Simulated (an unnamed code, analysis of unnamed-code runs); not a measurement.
# Si_i (4-fold void) (+1) in a 54-atom cell of SiC (F-43m), part 2 of 2

How does the lattice of SiC (F-43m) respond to Si_i (4-fold void) at charge +1, and which states lie at the filling edge? The model is a cell of 54 host atoms with 1 Si put in.

unnamed code; plane-wave PAW DFT, PBE; relaxation and single points of a defect supercell at fixed charge in a uniform background.

So far. Step 2 (Relaxation, PBE): Among the atoms that came to bonding distance: Si21–Si5 2.41 Å (from 3.10); Si21–Si23 2.26 Å (from 3.10); Si21–Si35 2.41 Å (from 3.10).

**3. Levels and charges at this geometry**

Level of this step: plane-wave PAW DFT, PBE; single point of a charged defect supercell on the structure relaxed with PBE; PAW set soft_1 (unnamed code).

Defect states can disperse in a cell of this size, so the energy is taken again at a 2×2×2 shifted mesh, on the relaxed structure. This run also reports how far each state near the gap is spread, and the spin density at the nuclei.

The sampling is now a 2×2×2 shifted mesh.

Contents of qp1_M1.point/input.yaml:

```yaml
crystal:
  checkpoint: "../qp1_M1.relax_smeared.run"
  host: checkpoint
total_charge: 1
basis:
  ecutwfc: 420
  xc_grid: 2
hamiltonian:
  xc: pbe
  pseudopotentials: { kind: paw, paw: { folder: soft_1 } }
kpoints:
  mp_grid: { grid: [2, 2, 2], shift: [0.5, 0.5, 0.5] }
magnetization:
  spin_polarized: true
  initial_magnetization: 1
  spin_locking: { lock_magnetization: hard }
scf:
  occupations: { method: fermi_dirac, width: 0.01 }
  max_iter: 60
output:
  forces: true
  eigenvalues: true
  charged_corrections:
    epsilon: 7.06
    static_epsilon: 10.43
    defect_position: [0.25, 0.916667, 0.25]
  eigenstates: { localisation: true }
  populations: true
  efg: {}
  band_densities: [{ bands: [v1, v1] }, { bands: [c1, c1] }]
  write_density: true
  write_potential: true
  volumetric_format: npy
  elf: true
checkpoint:
  read: "../qp1_M1.relax_smeared.run"
  write: "../qp1_M1.point.run"
  compress: false
  write_wavefunctions: false
  write_every: 100000
```

On the command line:

```console
dft run input.yaml --threads 4 --pin off --max-ram 7536MiB --backend cpu --events-out ev --progress --plain --runs-dir out
```

Numbers of over 12 decimals in the logs are rounded to 6 here.

What it wrote:

```text
[...]
Warning: at least one further symmetry operation maps every atom of the structure, as the run holds it, onto an atom to within 2.66e-5 (fractional), and is not used: no operation is sought that the atoms, as the run holds them, miss by more than 2.00e-5, [...]
crystal.checkpoint: the structure is that of <dir>, a `relax` run, at its step 11: its result, under pbe at a charge of 1 e; 55 atoms read, 0 with a starting moment; crystal.structure_sha256 for this input is
[...]
Crystal: 55 atoms, lattice volume = 566.950 Å³
Basis set: ecut = 420 eV, 11017 PW (Γ), exchange–correlation on 128×128×128 points (8 copies of the dense FFT grid, shifted against one another)
Bands: 165, of which v1, the nominal top of the filled ones, is band 110 counted from 1 (109 counted from 0)
Symmetry: 1 space group operations
[...]
k-points: 4 of 8 (time reversal used)
[...]
Starting moments: Σ|m| = 1 μB on 55 of 55 sites; this step starts from the density that it was given
[...]
iter 1 solved again at ethr=3.94e-4 eV; its pass at ethr=3.10e-3 eV (dr2=8.64e-1 eV) is discarded
[...]
SCF iter  10: F=-24591.078996 eV  HF=-24591.078996 eV  |F-HF|=7.64e-11  |Δ(HF+E_count)|=  9.35e-10  Δρ=1.70e-7 (↑1.01e-7 ↓1.70e-7)  dr2=3.93e-10  dr2_m=4.75e-11  M=1.000 μB ∫|m|=1.039 μB  ethr=2.73e-12  ⟨swp⟩=7.5  Hψ=6111  notcnv=0
SCF 1 converged in 10 iterations: F = -24591.078996 eV  dr2 = 3.93e-10
[...]
SCF converged after 10 iterations
Stability checked in part: among states of this total moment the steps that led to this state did not find it unstable. No probe was made; neither looks for a lower state of another moment (fixed_total_moment; see scf.lower_state_search)
Magnetization: 1.0000 μB (110.0000 up, 109.0000 down)
Absolute magnetization: 1.0401 μB (∫|ρ↑−ρ↓|, with the PAW one-centre terms)
[...]
Per-site moments (μB) at R_I (Å): [(0.00268465, 0.774837), (0.023709, 0.774837), (0.00721434, 0.772589), [... 52 left out ...]
Free energy (F): -24591.078996 eV
[...]
Internal energy: -24591.078996 eV  (E = F + TS)
E sigma→0 (E₀):  -24591.078996 eV
Entropy (-TS):   -0.000000 eV (-0.000 meV/atom)
Fermi energy:    10.895876 (↑ 11.405964, ↓ 10.684138) eV
[...]
--- Forces (eV/Å), atoms counted from 1 ---
  atom   1  Si    -0.14058881     0.09897521    -0.19579985
  atom   2  C      0.00943393    -0.01422355     0.15139539
  atom   3  Si     0.32165223    -0.12428164    -0.21459797
  atom   4  C      0.59326581    -0.58540592    -0.11228156
  [... 11 atoms left out ...]
  atom  16  C      0.04003768     0.03898925    -0.12388216
  [... 2 atoms left out ...]
  atom  19  Si    -0.35098855    -0.34991150    -0.08930313
  atom  20  C      0.14548440     0.14452449     0.41121171
  [... 11 atoms left out ...]
  atom  32  C     -0.01490898     0.00887214     0.15072030
  atom  33  Si    -0.12729996     0.32341718    -0.21568470
  atom  34  C     -0.58511564     0.59468093    -0.11381385
  [... 20 atoms left out ...]
  atom  55  Si    -0.11975677    -0.12048094     0.15412479
  max |Σ_I F_I| component: 2.22e-6 eV/Å
--- PAW observables at the nuclei: V_zz in 10²¹ V/m², potentials from the cell's mean, atoms counted from 1 ---
  [... 2 lines on atoms farther from the defect left out ...]
  atom   2  C  V_zz =    -0.470329   η = 0.2670   by run symmetry: allowed
            electrostatic potential = -418.559735 V   contact ρ = 868.093290 e/Å³   contact ρ_s (e/Å³): all electrons +0.068032, valence +0.089391
  atom   3  Si V_zz =    +4.227506   η = 0.3366   by run symmetry: allowed
[...]
atom   4  C  V_zz =    -1.351592   η = 0.3239   by run symmetry: allowed
[...]
atom  16  C  V_zz =    -0.112316   η = 0.9217   by run symmetry: allowed
[...]
atom  19  Si V_zz =    -3.236863   η = 0.0979   by run symmetry: allowed
[...]
atom  20  C  V_zz =    +1.076119   η = 0.4435   by run symmetry: allowed
[...]
atom  32  C  V_zz =    -0.470417   η = 0.2677   by run symmetry: allowed
[...]
atom  33  Si V_zz =    +4.225732   η = 0.3361   by run symmetry: allowed
[...]
atom  34  C  V_zz =    -1.351549   η = 0.3237   by run symmetry: allowed
[...]
atom  55  Si V_zz =    +7.279285   η = 0.6439   by run symmetry: allowed
[...]
--- Charged-cell corrections in eV (Makov–Payne, q = +1.000 e, ε = 7.060 of the electrons, 10.430 with the ions) ---
[...]
E_corr1          = +0.355884  (monopole, q²α_M/2εL)
  F Makov-Payne    = n/a  (the rows are of the electrons' constant alone; dft place-levels tells what screens the charge)
[...]
--- Band table (eV; the first three rows and the last of 8) ---
[...]
[... further k-points left out ...]
--- Löwdin populations: 55 sites ---
  site symbol       q [e]    m [muB]
     0     Si      2.9973     0.0028
     1      C      4.8938     0.0364
     2     Si      3.0002     0.0160
     3      C      4.8555     0.0298
  [... 11 atoms left out ...]
    15      C      4.9137     0.0197
  [... 2 atoms left out ...]
    18     Si      2.9903     0.0052
    19      C      4.9185     0.0214
  [... 11 atoms left out ...]
    31      C      4.8938     0.0364
    32     Si      3.0002     0.0160
    33      C      4.8555     0.0298
  [... 20 atoms left out ...]
    54     Si      3.1697     0.2090
  spilling = 0.010918 (of n_electrons = 219.000000)
--- Band densities, each state counted as filled ---
  window                                       electrons  max residual (eV)  cut levels
  bands: [v1, v1]                    1.000000 + 1.000000             2.3e-4           0
  bands: [c1, c1]                    1.000000 + 1.000000             2.1e-4           0
```

Run time: 2.3 min. Hardware: 4 threads of Arm Neoverse N1, shared host; peak memory 2.2 GiB; 8.4 min of CPU time.

Under PBE at a 2×2×2 shifted mesh the largest force component on this structure is 0.59 eV/Å, so it isn't at rest in these settings.

States next to the filling edge at the first k-point, on the run's own zero (eigenstates.tsv). The participation number counts the atoms that a state is spread over, of 55; bands count from 0.

| spin | band | energy (eV) | occupation | participation | largest share on | share |
| --- | --- | --- | --- | --- | --- | --- |
| down | 103 | 8.882 | 1.00 | 36.9 | C22 | 0.06 |
| down | 104 | 8.906 | 1.00 | 40.4 | C44 | 0.04 |
| down | 105 | 8.990 | 1.00 | 28.4 | C24 | 0.09 |
| down | 106 | 9.408 | 1.00 | 36.9 | C14 | 0.05 |
| down | 107 | 9.440 | 1.00 | 38.6 | C44 | 0.04 |
| down | 108 | 10.437 | 1.00 | 19.4 | Si21 | 0.15 |
| down | 109 | 10.831 | 0.00 | 17.5 | Si55 | 0.16 |
| down | 110 | 12.107 | 0.00 | 48.5 | Si19 | 0.04 |
| down | 111 | 12.110 | 0.00 | 49.2 | Si15 | 0.03 |
| down | 112 | 12.297 | 0.00 | 46.3 | Si9 | 0.04 |
| down | 113 | 12.600 | 0.00 | 46.2 | Si55 | 0.06 |
| up | 104 | 8.891 | 1.00 | 40.6 | C44 | 0.04 |
| up | 105 | 8.966 | 1.00 | 29.0 | C24 | 0.09 |
| up | 106 | 9.394 | 1.00 | 36.7 | C14 | 0.05 |
| up | 107 | 9.423 | 1.00 | 38.1 | C48 | 0.05 |
| up | 108 | 10.182 | 1.00 | 19.3 | Si21 | 0.15 |
| up | 109 | 10.541 | 1.00 | 17.5 | Si55 | 0.16 |
| up | 110 | 12.072 | 0.00 | 48.3 | Si19 | 0.04 |
| up | 111 | 12.087 | 0.00 | 49.3 | Si15 | 0.03 |
| up | 112 | 12.264 | 0.00 | 45.6 | Si9 | 0.04 |
| up | 113 | 12.565 | 0.00 | 45.1 | Si55 | 0.06 |
| up | 114 | 12.601 | 0.00 | 50.2 | Si55 | 0.04 |

Löwdin populations of the atoms near the centre, and their excess over far atoms of the same element, which can also hold differences between inequivalent host sites (the log counts sites from 0):

| atom | distance from the centre (Å) | electrons | excess |
| --- | --- | --- | --- |
| Si55 | 0.79 | 3.170 | 0.184 |
| Si33 | 1.89 | 3.000 | 0.014 |
| Si3 | 1.90 | 3.000 | 0.014 |
| Si19 | 2.07 | 2.990 | 0.004 |
| C34 | 2.12 | 4.855 | -0.058 |
| C4 | 2.13 | 4.855 | -0.058 |
| C32 | 2.25 | 4.894 | -0.020 |
| C2 | 2.26 | 4.894 | -0.020 |

The largest moments in the atoms' spheres: Si55 0.05, Si21 0.05, C2 0.02, C32 0.02, C6 0.02, C36 0.02 μB.

Isotropic hyperfine couplings from the contact spin densities (Fermi contact term with core polarisation, no dipolar part), the largest:

| atom | isotope | distance from the centre (Å) | contact spin density (e/Å³) | A (MHz) |
| --- | --- | --- | --- | --- |
| Si55 | 29Si | 0.79 | 2.84 | -374.0 |
| Si21 | 29Si | 2.66 | 2.68 | -353.5 |
| Si3 | 29Si | 1.90 | 0.203 | -26.7 |
| Si33 | 29Si | 1.89 | 0.203 | -26.7 |
| Si5 | 29Si | 3.67 | 0.181 | -23.9 |
| Si35 | 29Si | 3.66 | 0.181 | -23.8 |
| C20 | 13C | 2.28 | 0.119 | 19.8 |
| C22 | 13C | 3.98 | 0.110 | 18.4 |
| Si19 | 29Si | 2.07 | 0.131 | -17.2 |
| C28 | 13C | 3.76 | 0.101 | 16.8 |

Spin density in the ac plane at fractional y = 0.917, through the centre, with atoms of Si within 0.45 Å of it.

Values in units of 1e-2 e/Å³, 13 rows by 16 columns, each cell a mean:
```
0.0 0.0 0.1 0.1 0.2 0.3 0.2 0.1 0.1 0.0 0.0 0.0 0.1 0.1 0.1 0.0
0.1 0.0 0.0 0.1 0.2 0.2 0.0 0.0 0.0 0.0 0.1 0.0 0.0 0.0 0.1 0.1
0.2 0.1 0.0 0.1 0.2 0.2 0.0 0.0 0.0 0.0 0.0 0.0 0.0 0.0 0.0 0.1
0.2 0.0 0.3 0.3 0.1 0.2 0.2 0.0 0.0 0.0 0.0 0.0 0.0 0.0 0.0 0.1
0.2 0.2 2.2 4.5 3.4 0.7 0.1 0.1 0.0 0.0 0.0 0.0 0.0 0.0 0.0 0.1
0.2 0.0 1.6 7.3 9.2 4.0 0.4 0.1 0.1 0.0 0.0 0.0 0.0 0.0 0.0 0.1
0.2 0.1 0.1 1.5 2.8 1.7 0.6 0.1 0.0 0.0 0.0 0.0 0.0 0.0 0.0 0.1
0.2 0.0 0.3 0.4 0.6 0.9 0.3 0.0 0.0 0.0 0.0 0.0 0.0 0.0 0.0 0.2
0.2 0.2 2.5 5.0 2.2 1.0 0.7 0.2 0.0 0.0 0.0 0.0 0.0 0.0 0.0 0.1
0.2 0.0 1.8 8.1 9.0 2.1 0.3 0.1 0.0 0.0 0.0 0.0 0.0 0.0 0.0 0.0
0.0 0.1 0.1 1.9 5.9 4.4 0.8 0.1 0.0 0.0 0.0 0.0 0.0 0.0 0.0 0.0
0.0 0.0 0.1 0.0 0.3 0.7 0.2 0.0 0.0 0.0 0.0 0.0 0.0 0.0 0.0 0.0
0.0 0.0 0.1 0.1 0.2 0.2 0.1 0.1 0.1 0.0 0.0 0.0 0.0 0.0 0.0 0.0
```
Columns run along a (9.3 Å), rows up along c (9.3 Å). Atoms in or near the plane, at fractional coordinates: Si at (0.30, 0.48), Si at (0.30, 0.25).

ELF in the ac plane at fractional y = 0.917, through the centre, with atoms of Si within 0.45 Å of it. It is the smooth field of the valence electrons, not physical close to the nuclei.

Ten even steps from '0' (0.03) to '9' (0.83), each cell a mean:
```
56641013577631002566521013
24431001245431000234421001
12221000122321000012221000
12222112221211111111221111
43222234542211123322222234
64321125775321235653222246
86421124787421136886321246
77543333578631025898521135
55545776555531002577531013
23335899754321000234421001
12223687754211000012221000
11222343333321111111221111
32222233322322223322222233
64222235664322235654222246
86433335887421136886321246
87544533787410025887521136
66545863467410002566521014
34334896334310000234320001
12222589632310000012211000
11221147853321011112221111
32221124554322123322222234
64322123553222236653222346
87421234675311236885321247
88631124788521125897521136
```
Columns run along a (9.3 Å), rows up along c (9.3 Å). Atoms in or near the plane, at fractional coordinates: Si at (0.30, 0.48), Si at (0.30, 0.25).

Electrostatic potential energy in the ac plane at fractional y = 0.917, through the centre, with atoms of Si within 0.45 Å of it. With pseudopotentials it is smooth inside the atoms' cores, unlike the true potential.

Ten even steps from '0' (-23 eV) to '9' (12 eV), each cell a mean:
```
53579998621589998633689997
87789999876689999877789999
99999999988899999999999999
99999998899999999999999998
78999987778999988889999987
25899986336899986568999863
01589996202689985114899972
00279998521589997301689985
53478888765689998643689998
87788765678889999887789999
99998720147999999999999999
99999720005899999999999999
89999851002799988889999988
47899875213799985458999875
02689876666899985114899962
00378731368999996202689973
31378710016999998643689987
76678840003899999987889999
99899973002799999999999999
99999997535799999999999999
89999998877899988899999987
47899987678999986568999874
02699986325899984115899962
00489996201689986202689984
```
Columns run along a (9.3 Å; values clipped at the 3rd and 97th percentile), rows up along c (9.3 Å). Atoms in or near the plane, at fractional coordinates: Si at (0.30, 0.48), Si at (0.30, 0.25).

From the caveats of place-levels on the PBE run of this state at a 2×2×2 shifted mesh, each cut to its opening words:

- charge +1 (1 μB): it parts from the run at its places by a charge that spreads by about 2.2 Å along one vector (1.3 Å or more is wide), by its potential at epsilon 7.06, taken [...]
- charge +1 (1 μB): its alignment with the host at atomic sites is doubtful: the mean over the far sites moves by -0.0521 eV from their farther parts to their nearer, more than [...]
- charge +1 (1 μB): the host's ions (past the first shell or, of a walk that freed a part, those that it held) aren't shown at rest: they stand up to 0.209 Å off their sites, 2.90 [...]
- charge +1 (1 μB): its moments are held at its close (magnetization.spin_locking), by a field of 0.064 eV a Bohr magneton, and its energy and levels are of the state that this [...]

**4. Outcome**

```
charge                                                                 : +1
total moment                                                           : 1.00 μB, locked in the input
energy gained in the first finished relaxation of this state as set up : 8.57 eV, from the start as set up
largest displacement from the places given at the start                : 1.12 Å
neighbours of Si55                                                     : C 1.76, C 1.93, C 1.93, Si 2.12, Si 2.26, Si 2.41, Si 2.41 Å
correction by place-levels, image charge and alignment (PBE)           : 0.53 eV
states at the filling edge                                             : highest filled above lowest empty
```

At charge +1 the cell relaxes by 8.57 eV from its start (a figure that depends in part on that start) in its first finished relaxation; after the last one (PBE) atoms stand up to 1.12 Å from the places given at the start. place-levels (PBE) holds charge +1 at 1 μB, and puts (+1/0) at 1.12 eV above the valence top, with a gap of 1.37 eV. The energy fell by 8.573 eV from the randomly displaced start; against the sites as typed, Si21 ends farthest off, by 1.12 Å, once the mean shift is taken out. Si55 ends 0.79 Å from where it was put, so the defect's name tells the start alone. Against a neutral run at the same places, place-levels reads the difference in charge as wide (2.22 Å where it is widest against the cell, wide from 1.31 Å); the carrier so read can be that of either run. Under PBE at a 2×2×2 shifted mesh, the highest filled level lies above the lowest empty one, over k-points or spin channels, under a smearing of 0.01 eV. What this leaves open: PBE makes the gap too small and tends to spread out bound carriers; force components of up to 0.59 eV/Å remain in a run at the final settings.

[Logs are printed without paths, hosts, clocks, repeated set-up lines and the standing remarks that a program may print on its own settings, such as how far it seeks lower states.]

[Hosts, paths, dates, database ids (printed as entryN), source tags and the programs' standing remarks are cut or masked in the printed files.]

[A defect's name tells the site on which it was built; relaxed atoms can leave that site.]

[For some hosts the program warned that the k-mesh of the response run may be too coarse for force constants and the static dielectric constant; such warnings are not shown here.]
